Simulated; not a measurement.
# WO3 (Pm-3m): how robust is the cRPA U?

Wanted: the sensitivity and cost of U and J for WO3 (Pm-3m).

Program: an electronic-structure code. Level of theory: constrained RPA on LDA, plane waves, PAW. Results are calculated unless marked as measured.

**1. The structure**

The structure is cubic, space group Pm-3m (No. 221). The conventional cell has a = 3.806 Å, b = 3.806 Å, c = 3.806 Å, α = 90.00°, β = 90.00°, γ = 90.00°. W has 6 O at 1.90 Å nearest. O has 2 W at 1.90 Å nearest. Farther neighbours and most contacts between anions are not listed.

As a file:

```cif
data_structure
_symmetry_space_group_name_H-M 'Pm-3m'
_symmetry_Int_Tables_number 221
_cell_length_a 3.8062
_cell_length_b 3.8062
_cell_length_c 3.8062
_cell_angle_alpha 90.000
_cell_angle_beta 90.000
_cell_angle_gamma 90.000
_cell_volume 55.14
loop_
_atom_site_label
_atom_site_type_symbol
_atom_site_symmetry_multiplicity
_atom_site_Wyckoff_symbol
_atom_site_fract_x
_atom_site_fract_y
_atom_site_fract_z
_atom_site_occupancy
W1 W 1 a 0.00000 0.00000 0.00000 1
O1 O 3 d 0.50000 0.00000 0.00000 1
```

The cell and positions are those that the Materials Project relaxed with its own functionals (PBE, PBE+U or r2SCAN), kept fixed. The program's search for lower electronic states was switched off, so nothing shows that the state found is the lowest. Spin-orbit coupling is left out unless a step names it. The default PAW set here is soft_2. Its files were made with PBE.

**2. Base: W t2g, bands c1 to c3, 4×4×4 mesh, medium accuracy**

Constrained RPA screens the interaction with every transition except those inside the target bands, which a later many-body model would treat itself.

File input.yaml:

```yaml
crystal:
  lattice:
    - [0.0, -3.80620475, 0.0]
    - [0.0, 0.0, 3.80620475]
    - [-3.80620475, 0.0, 0.0]
  atoms:
    - { symbol: W, position: [0.0, 0.0, 0.0] }
    - { symbol: O, position: [0.0, 0.0, 0.5] }
    - { symbol: O, position: [0.0, 0.5, 0.0] }
    - { symbol: O, position: [0.5, 0.0, 0.0] }
kpoints:
  mp_grid: { grid: [6, 6, 6] }
hamiltonian:
  xc: lda
scf:
  occupations: { method: gaussian, width: 0.08 }
  n_extra_bands: 19
  max_iter: 150
  lower_state_search: "off"
output:
  crpa:
    kmesh: [4, 4, 4]
    target_bands: [c1, c3]
    projections: [{ species: W, l: d, shell: 5, orbitals: [dxz, dyz, dxy] }]
  local_orbitals:
    kmesh: [8, 8, 8]
    orbitals: [{ species: W, l: d, shell: 5, orbitals: [dxz, dyz, dxy] }]
    window: { bands: [c1, c3] }
    seedname: lo
```

Run with:

```console
dft run input.yaml --threads 4 --pin off --max-ram 9216MiB --backend cpu --events-out ev --progress --plain --runs-dir out
```

Numbers of over 12 decimals in the logs are rounded to 6 here.

What it wrote:

```text
scf.n_extra_bands = 19 over 16 filled bands (N_el = 32.0): the run solves 35 bands
Engine: dft, x86_64-unknown-linux-gnu
Pseudopotentials: kind: paw
Pseudopotential: W, paw, valence charge 14, recommended cutoff 420 eV (normal), W.paw
Pseudopotential: O, paw, valence charge 6, recommended cutoff 420 eV (normal), O.paw
Functional definition: SPW92
  exchange = slater_x
  correlation = pw_c
Crystal: 4 atoms, lattice volume = 55.141 Å³
Basis set: ecut = 420 eV, 1045 PW (Γ)
Bands: 35, of which v1, the nominal top of the filled ones, is band 16 counted from 1 (15 counted from 0)
Symmetry: 48 space group operations
Space group: Pm-3m (ITA 221), of the structure as read, at distance tolerance 3.8e-5 Å
k-points: 20 of 216
Non-local potential: W, projectors of the file, l = 0: 3, l = 1: 2, l = 2: 2, l = 3: 1
Non-local potential: O, projectors of the file, l = 0: 2, l = 1: 2, l = 2: 1
PAW form: soft (Blöchl's): semilocal exchange-correlation on the pseudo side does not see the compensation charge
PAW frozen core: W, regenerated for the run's functional, and the local potential with it (the file was generated under x = pbe(κ = 0.804, μ = 0.219515), c = pbe(β = 0.066725))
PAW frozen core: O, regenerated for the run's functional, and the local potential with it (the file was generated under x = pbe(κ = 0.804, μ = 0.219515), c = pbe(β = 0.066725))
PAW one-centre angular grid: W, 590 points (default); XC on 64 Gauss nodes
PAW one-centre angular grid: O, 110 points (default); XC on 64 Gauss nodes
Initial density: superposition of atomic densities (neutral atoms: chi_scale 0, normalization atom), corrected by the library's trained network
Initial wavefunctions: pseudopotential atomic-orbital guess
Functional: x = slater, c = lda
SCF iter   1: F=—  HF=-11796.669797 eV  |F-HF|=—  |Δ(HF+E_count)|=         —  Δρ=1.96e-2  dr2=2.07e-1  ethr=1.77e-3  ⟨swp⟩=5.8  Hψ=3469  notcnv=0  defer=70
preconditioner: auto → Resta (q_TF=auto, 2.492 Å⁻¹)  ε∞=2.3  [insulator: Δε(μ)=0.222 eV  Ē_g=21.446 eV  σ=0.080 eV  W_gap=0.95  n_scr=18 (ndim 8)  ℏωp=24.5 eV  f_vac=0.201  D(μ)=0.21/eV (n_scr^D=0)  ε∞_Penn≈2.3]
SCF iter   2: F=—  HF=-11796.643999 eV  |F-HF|=—  |Δ(HF+E_count)|=   2.58e-2  Δρ=1.22e-2  dr2=7.58e-2  ethr=6.46e-4  ⟨swp⟩=2.3  Hψ=1110  notcnv=0  defer=247
SCF iter   3: F=—  HF=-11796.627825 eV  |F-HF|=—  |Δ(HF+E_count)|=   1.62e-2  Δρ=2.25e-3  dr2=1.71e-3  ethr=2.37e-4  ⟨swp⟩=2.1  Hψ=746  notcnv=0  defer=247
SCF iter   4: F=—  HF=-11796.627435 eV  |F-HF|=—  |Δ(HF+E_count)|=   3.90e-4  Δρ=3.38e-4  dr2=8.30e-5  ethr=5.35e-6  ⟨swp⟩=2.8  Hψ=844  notcnv=0  defer=247
SCF iter   5: F=—  HF=-11796.627439 eV  |F-HF|=—  |Δ(HF+E_count)|=   3.60e-6  Δρ=1.33e-4  dr2=1.67e-5  ethr=2.59e-7  ⟨swp⟩=2.7  Hψ=741  notcnv=0  defer=247
SCF iter   6: F=—  HF=-11796.627435 eV  |F-HF|=—  |Δ(HF+E_count)|=   3.73e-6  Δρ=4.02e-5  dr2=1.53e-6  ethr=5.23e-8  ⟨swp⟩=2.2  Hψ=704  notcnv=0  defer=247
SCF iter   7: F=-11796.627436 eV  HF=-11796.627436 eV  |F-HF|=6.65e-9  |Δ(HF+E_count)|=   2.56e-7  Δρ=4.01e-6  dr2=1.30e-8  ethr=3.13e-10  ⟨swp⟩=7.5  Hψ=3313  notcnv=0
SCF 1 converged in 7 iterations: F = -11796.627436 eV  dr2 = 1.30e-8
[...]
NSCF: frozen V_eff on 38 k-points
NSCF: frozen V_eff on 10 k-points
[...]
cRPA screening: q 1/64
cRPA screening: q 2/64
cRPA screening: q 8/64 (q-point 3)
cRPA screening: q 11/64 (q-point 6)
cRPA screening: q 23/64 (q-point 7)
cRPA screening: q 35/64 (q-point 11)
cRPA screening: q 38/64 (q-point 22)
cRPA screening: q 46/64 (q-point 23)
cRPA screening: q 58/64 (q-point 27)
cRPA screening: q 64/64 (q-point 43)
SCF converged after 7 iterations
Free energy (F): -11796.627436 eV
Harris-Foulkes:  -11796.627436 eV  (|F-HF|=6.65e-9)
Internal energy: -11796.627436 eV  (E = F + TS)
E sigma→0 (E₀):  -11796.627436 eV
Entropy (-TS):   -0.000000 eV (-0.000 meV/atom)
Fermi energy:    5.979335 eV
--- Per-component energies (eV) ---
  E_band       = -360.270608
  E_kinetic    = 966.062032
  E_local      = -2726.208524  (includes V_loc(G=0)·N_el)
  E_nonlocal   = 152.368619
  E_hartree    = 999.620315
  E_xc         = -478.331143
  E_vxc        = -513.041911  (∫ρ·V_xc dr)
  E_paw        = -8749.672388  (= ΣΔE_a)
  E_vpaw       = -238.702026  (= ΣTr[D̂ρ^β])
  E_aug_tail   = 0.007572  (compensation charges beyond the density's cutoff)
  E_ewald      = -1961.047836
  E_core_change = 0.573917  (= ΣΔE_core)
  E_smearing   = -0.000000  (= −TS)
  E_closure    = -0.000000  (closes the sum)
  Σ components = -11796.627436   (vs F -11796.627436, Δ=0.00e0)
--- Band table (eV; the first three rows and the last of 20) ---
  k-point 0: bands = [... 12 lower, 4.5331, 4.6637, 4.6637, 4.6637, 6.2346, 6.2346, 6.2346, 11.3520, ... 15 higher]
  k-point 1: bands = [... 12 lower, 3.9537, 4.4509, 4.6251, 4.6251, 6.2485, 7.4184, 7.4184, 11.3551, ... 15 higher]
  k-point 2: bands = [... 12 lower, 3.3889, 4.2969, 4.6337, 4.6337, 6.2766, 9.0306, 9.0306, 11.3614, ... 15 higher]
  k-point 19: bands = [... 12 lower, 0.2543, 5.7141, 5.7141, 5.7141, 11.1573, 11.1573, 11.1573, 14.4213, ... 15 higher]
--- cRPA (band scheme, projected local orbitals): target bands 17..19 (1-based), 3 Wannier function(s), 4×4×4 mesh, 38 bands' worth read of 43 solved, ecut_chi 136.0 eV, v(q+G=0) probe_charge, pair densities all_electron ---
  bands read: the sum over 38 bands ends inside a degenerate multiplet in 4 slots, whose members it reads at an even weight; the widest, k=0: bands 37 to 39 (counted from 1) at 2/3 each
  χ-basis size per q: N_G = 192..211
  window electrons = 0.0000, filled by tetrahedron_uncorrected; constrained ε̄⁻¹(q = 0, 0) head = 0.058684; min gauge Gram eig = 0.4826
  Kanamori averages over each shell's own Wannier functions (sites counted from 0, functions from 1):
    Site 0, 5D, 3 of 5 d orbitals (Wannier functions 1, 2, 3; wannier90's mr 2, 3, 5):
      screened: U = 2.0272 eV, U' = 1.4482 eV, J = 0.2578 eV
      screened, to within: U = 2.1e-3 eV, U' = 2.1e-3 eV, J = 3.4e-4 eV
      bare: V = 11.0136 eV, V' = 10.0611 eV, J = 0.3624 eV
  Hermiticity witness max|P − P†| over intra, direct and exchange elements: 1.78e-15 eV (screened), 6.98e-23 eV (bare)
  Reality witness max|Im| over intra, direct and exchange elements: 3.62e-20 eV (screened), 7.02e-19 eV (bare)
```

It took 11 s on 4 threads of Intel Xeon Platinum 8559C (Emerald Rapids), shared host; peak memory 0.56 GiB; 36 s of CPU time.

In the SCF lines HF is the Harris–Foulkes energy and dr2 the Hartree energy of the density residual, in eV; the loop may stop once dr2 is under the threshold and the program's other checks hold. Hψ counts applications of the Hamiltonian.

Numbers from this step:

```yaml
u: 2.027 eV
u_prime_inter_orbital: 1.448 eV
j: 0.2578 eV
bare_v: 11.01 eV
bare_j: 0.3624 eV
stated_bound_on_u: 0.002004 eV
u_over_bare_v: 0.1841
electrons_in_the_window: 0
head_of_the_constrained_inverse_dielectric_matrix: 0.05868
least_eigenvalue_of_the_projection_s_overlap: 0.4826
target_functions: 3
bands_in_the_sums: 38
r_m_s_miss_of_the_model_bands: 0.005136 eV
width_of_the_target_bands: 4.923 eV
weight_of_the_projected_orbitals_in_the_window: 0.6413
```

On the W t2g shell, screening brings the on-site interaction from 11.0 eV down to U = 2.03 eV.

**3. Changed: 6×6×6 mesh**

input.yaml, the sections that differ from step 2:

```yaml
output:
  crpa:
    kmesh: [6, 6, 6]
    target_bands: [c1, c3]
    projections: [{ species: W, l: d, shell: 5, orbitals: [dxz, dyz, dxy] }]
# crystal, kpoints, hamiltonian, scf: as in step 2
```

What it wrote:

```text
[...]
Crystal: 4 atoms, lattice volume = 55.141 Å³
Basis set: ecut = 420 eV, 1045 PW (Γ)
Bands: 35, of which v1, the nominal top of the filled ones, is band 16 counted from 1 (15 counted from 0)
[... 1 set-up line as in the run before ...]
[...]
k-points: 20 of 216
[...]
SCF iter   1: F=—  HF=-11796.669797 eV  |F-HF|=—  |Δ(HF+E_count)|=         —  Δρ=1.96e-2  dr2=2.07e-1  ethr=1.77e-3  ⟨swp⟩=5.8  Hψ=3469  notcnv=0  defer=70
[...]
SCF iter   7: F=-11796.627436 eV  HF=-11796.627436 eV  |F-HF|=6.65e-9  |Δ(HF+E_count)|=   2.56e-7  Δρ=4.01e-6  dr2=1.30e-8  ethr=3.13e-10  ⟨swp⟩=7.5  Hψ=3313  notcnv=0
SCF 1 converged in 7 iterations: F = -11796.627436 eV  dr2 = 1.30e-8
[...]
NSCF: frozen V_eff on 20 k-points
[...]
cRPA screening: q 1/216
cRPA screening: q 2/216
cRPA screening: q 8/216 (q-point 3)
cRPA screening: q 14/216 (q-point 4)
cRPA screening: q 17/216 (q-point 8)
[...]
SCF converged after 7 iterations
Free energy (F): -11796.627436 eV
[...]
Internal energy: -11796.627436 eV  (E = F + TS)
E sigma→0 (E₀):  -11796.627436 eV
Entropy (-TS):   -0.000000 eV (-0.000 meV/atom)
Fermi energy:    5.979335 eV
[...]
--- Band table (eV; the first three rows and the last of 20) ---
  k-point 0: bands = [... 12 lower, 4.5331, 4.6637, 4.6637, 4.6637, 6.2346, 6.2346, 6.2346, 11.3520, ... 15 higher]
  k-point 1: bands = [... 12 lower, 3.9537, 4.4509, 4.6251, 4.6251, 6.2485, 7.4184, 7.4184, 11.3551, ... 15 higher]
  k-point 2: bands = [... 12 lower, 3.3889, 4.2969, 4.6337, 4.6337, 6.2766, 9.0306, 9.0306, 11.3614, ... 15 higher]
  k-point 19: bands = [... 12 lower, 0.2543, 5.7141, 5.7141, 5.7141, 11.1573, 11.1573, 11.1573, 14.4213, ... 15 higher]
[...]
χ-basis size per q: N_G = 188..208
[...]
Site 0, 5D, 3 of 5 d orbitals (Wannier functions 1, 2, 3; wannier90's mr 2, 3, 5):
      screened: U = 2.0681 eV, U' = 1.4970 eV, J = 0.2548 eV
      screened, to within: U = 2.0e-3 eV, U' = 2.0e-3 eV, J = 3.3e-4 eV
      bare: V = 10.9167 eV, V' = 9.9694 eV, J = 0.3587 eV
[...]
```

Elapsed: 48 s, on 4 threads; peak memory 0.69 GiB; 2.8 min of CPU time.

Numbers from this step:

```yaml
u: 2.068 eV
u_prime_inter_orbital: 1.497 eV
j: 0.2548 eV
bare_v: 10.92 eV
bare_j: 0.3587 eV
stated_bound_on_u: 0.001968 eV
u_over_bare_v: 0.1894
electrons_in_the_window: 0
head_of_the_constrained_inverse_dielectric_matrix: 0.08655
least_eigenvalue_of_the_projection_s_overlap: 0.4826
target_functions: 3
bands_in_the_sums: 38
width_of_the_target_bands: 4.923 eV
weight_of_the_projected_orbitals_in_the_window: 0.6413
```

On the W t2g shell, screening brings the on-site interaction from 10.9 eV down to U = 2.07 eV.

**4. Changed: 2×2×2 mesh**

Edit input.yaml of step 3 so:

```diff
@@ -21,3 +21,3 @@
   crpa:
-    kmesh: [6, 6, 6]
+    kmesh: [2, 2, 2]
     target_bands: [c1, c3]
```

What it wrote:

```text
[...]
Crystal: 4 atoms, lattice volume = 55.141 Å³
Basis set: ecut = 420 eV, 1045 PW (Γ)
Bands: 35, of which v1, the nominal top of the filled ones, is band 16 counted from 1 (15 counted from 0)
[... 1 set-up line as in the run before ...]
[...]
k-points: 20 of 216
[...]
k-point 19: bands = [... 12 lower, 0.2543, 5.7141, 5.7141, 5.7141, 11.1573, 11.1573, 11.1573, 14.4213, ... 15 higher]
[...]
χ-basis size per q: N_G = 192..208
[...]
Site 0, 5D, 3 of 5 d orbitals (Wannier functions 1, 2, 3; wannier90's mr 2, 3, 5):
      screened: U = 1.9579 eV, U' = 1.3080 eV, J = 0.2878 eV
      screened, to within: U = 2.5e-3 eV, U' = 2.5e-3 eV, J = 3.8e-4 eV
      bare: V = 11.8857 eV, V' = 10.8760 eV, J = 0.4012 eV
[...]
[key lines of the parts left out:]
SCF converged after 7 iterations
Free energy (F): -11796.627436 eV
Fermi energy:    5.979335 eV
```

The job ended after 2.1 s (4 threads; peak memory 0.49 GiB).

This step gave:

* U: 1.958 eV
* U prime (inter-orbital): 1.308 eV
* J: 0.2878 eV
* bare V: 11.89 eV
* bare J: 0.4012 eV
* stated bound on U: 0.002420 eV
* U over bare V: 0.1647
* electrons in the window: 0
* head of the constrained inverse dielectric matrix: 0.02048
* least eigenvalue of the projection's overlap: 0.4826
* target functions: 3
* bands in the sums: 38
* width of the target bands: 4.923 eV
* weight of the projected orbitals in the window: 0.6413

On the W t2g shell, screening brings the on-site interaction from 11.9 eV down to U = 1.96 eV.

**5. Changed: sums over states**

Edit input.yaml of step 4 so:

```diff
@@ -21,4 +21,7 @@
   crpa:
-    kmesh: [2, 2, 2]
+    kmesh: [4, 4, 4]
     target_bands: [c1, c3]
     projections: [{ species: W, l: d, shell: 5, orbitals: [dxz, dyz, dxy] }]
+    accuracy: sum_over_states
+    n_empty_bands: 64
+    ecut_chi: 136
```

What it wrote:

```text
[...]
Crystal: 4 atoms, lattice volume = 55.141 Å³
Basis set: ecut = 420 eV, 1045 PW (Γ)
Bands: 35, of which v1, the nominal top of the filled ones, is band 16 counted from 1 (15 counted from 0)
[... 1 set-up line as in the run before ...]
[...]
k-points: 20 of 216
[...]
χ-basis size per q: N_G = 192..211
[...]
U and J over all bands: no bound (output.crpa.accuracy: sum_over_states); those below are of the sums over the bands read on the sphere of ecut_chi, with what the atoms add
[...]
Site 0, 5D, 3 of 5 d orbitals (Wannier functions 1, 2, 3; wannier90's mr 2, 3, 5):
      screened: U = 2.0604 eV, U' = 1.4522 eV, J = 0.2748 eV
      bare: V = 11.0136 eV, V' = 10.0611 eV, J = 0.3624 eV
[...]
[key lines of the parts left out:]
SCF converged after 7 iterations
Free energy (F): -11796.627436 eV
Fermi energy:    5.979335 eV
```

Wall time 3.1 s (4 threads); peak memory 0.56 GiB.

This variant gives U = 2.06 eV against 2.03 eV. It is a finite sum over empty states with no bound on its error and stays out of the table below.

**6. Changed: sums over states on smooth products**

Edit input.yaml of step 5 so:

```diff
@@ -25,3 +25,4 @@
     accuracy: sum_over_states
-    n_empty_bands: 64
+    pair_densities: pseudo
+    n_empty_bands: 32
     ecut_chi: 136
```

What it wrote:

```text
[...]
Crystal: 4 atoms, lattice volume = 55.141 Å³
Basis set: ecut = 420 eV, 1045 PW (Γ)
Bands: 35, of which v1, the nominal top of the filled ones, is band 16 counted from 1 (15 counted from 0)
[... 1 set-up line as in the run before ...]
[...]
k-points: 20 of 216
[...]
k-point 2: bands = [... 12 lower, 3.3889, 4.2969, 4.6337, 4.6337, 6.2766, 9.0306, 9.0306, 11.3614, ... 15 higher]
  k-point 19: bands = [... 12 lower, 0.2543, 5.7141, 5.7141, 5.7141, 11.1573, 11.1573, 11.1573, 14.4213, ... 15 higher]
[...]
χ-basis size per q: N_G = 192..211
[...]
Site 0, 5D, 3 of 5 d orbitals (Wannier functions 1, 2, 3; wannier90's mr 2, 3, 5):
      screened: U = 2.1325 eV, U' = 1.4692 eV, J = 0.3007 eV
      bare: V = 11.0136 eV, V' = 10.0611 eV, J = 0.3624 eV
[...]
[key lines of the parts left out:]
SCF converged after 7 iterations
Free energy (F): -11796.627436 eV
Fermi energy:    5.979335 eV
```

The job ended after 1.6 s (4 threads; peak memory 0.43 GiB; 5 s of CPU time).

This variant gives U = 2.13 eV against 2.03 eV. It is a finite sum over empty states with no bound on its error and stays out of the table below.

**7. Changed: more bands than orbitals**

Edit input.yaml of step 6 so:

```diff
@@ -22,7 +22,3 @@
     kmesh: [4, 4, 4]
-    target_bands: [c1, c3]
+    target_bands: [c1, c4]
     projections: [{ species: W, l: d, shell: 5, orbitals: [dxz, dyz, dxy] }]
-    accuracy: sum_over_states
-    pair_densities: pseudo
-    n_empty_bands: 32
-    ecut_chi: 136
```

What it wrote:

```text
Error: invalid value for `output.crpa.projections`: 3 orbital(s) selected but the target window spans 4 band(s); name one orbital per band of it
```

The job ended after 0.11 s (4 threads; peak memory 0.11 GiB).

The input was rejected at the start.

The program's message: “Error: invalid value for `output.crpa.projections`: 3 orbital(s) selected but the target window spans 4 band(s); name one orbital per band of it”

The fault put into this input: more bands than orbitals.

**8. Side by side**

Times are wall times on 4 threads of Intel Xeon Platinum 8559C (Emerald Rapids), shared host, good to a factor of about two.

```tsv
run	bare V (eV)	U (eV)	J (eV)	bound on U (eV)	width (eV)	time
target window	11.01	2.027	0.258	0.0020	4.92	11 s
6×6×6 mesh	10.92	2.068	0.255	0.0020	4.92	48 s
2×2×2 mesh	11.89	1.958	0.288	0.0024	4.92	2.1 s
```

**9. Summary of results**

| Item | Value |
| --- | --- |
| target window | U 2.03 eV, J 0.26 eV |
| 6×6×6 mesh | U 2.07 eV, J 0.25 eV |
| 2×2×2 mesh | U 1.96 eV, J 0.29 eV |

6×6×6 mesh moves U by +0.04 eV at 4.5 times the time. 2×2×2 mesh moves U by −0.07 eV at 0.20 times the time. The printed bound covers the solver alone, not the mesh. The parent state is non-magnetic and the interaction static (zero frequency); U depends on the window and the orbitals, so it belongs to this model alone. Spin-orbit coupling, which is strong for atoms this heavy, is left out.

[Paths, hosts, dates, memory and timing lines, banners, echoed tables and standing remarks are left out of the program output.]

[Logs are printed without paths, hosts, clocks, repeated set-up lines and the standing remarks that a program may print on its own settings, such as how far it seeks lower states.]

[Runs of the session that timed out or met a known fault of the program may be left out.]

[Hosts, paths, dates, database ids (printed as entryN), source tags and the programs' standing remarks are cut or masked in the printed files.]
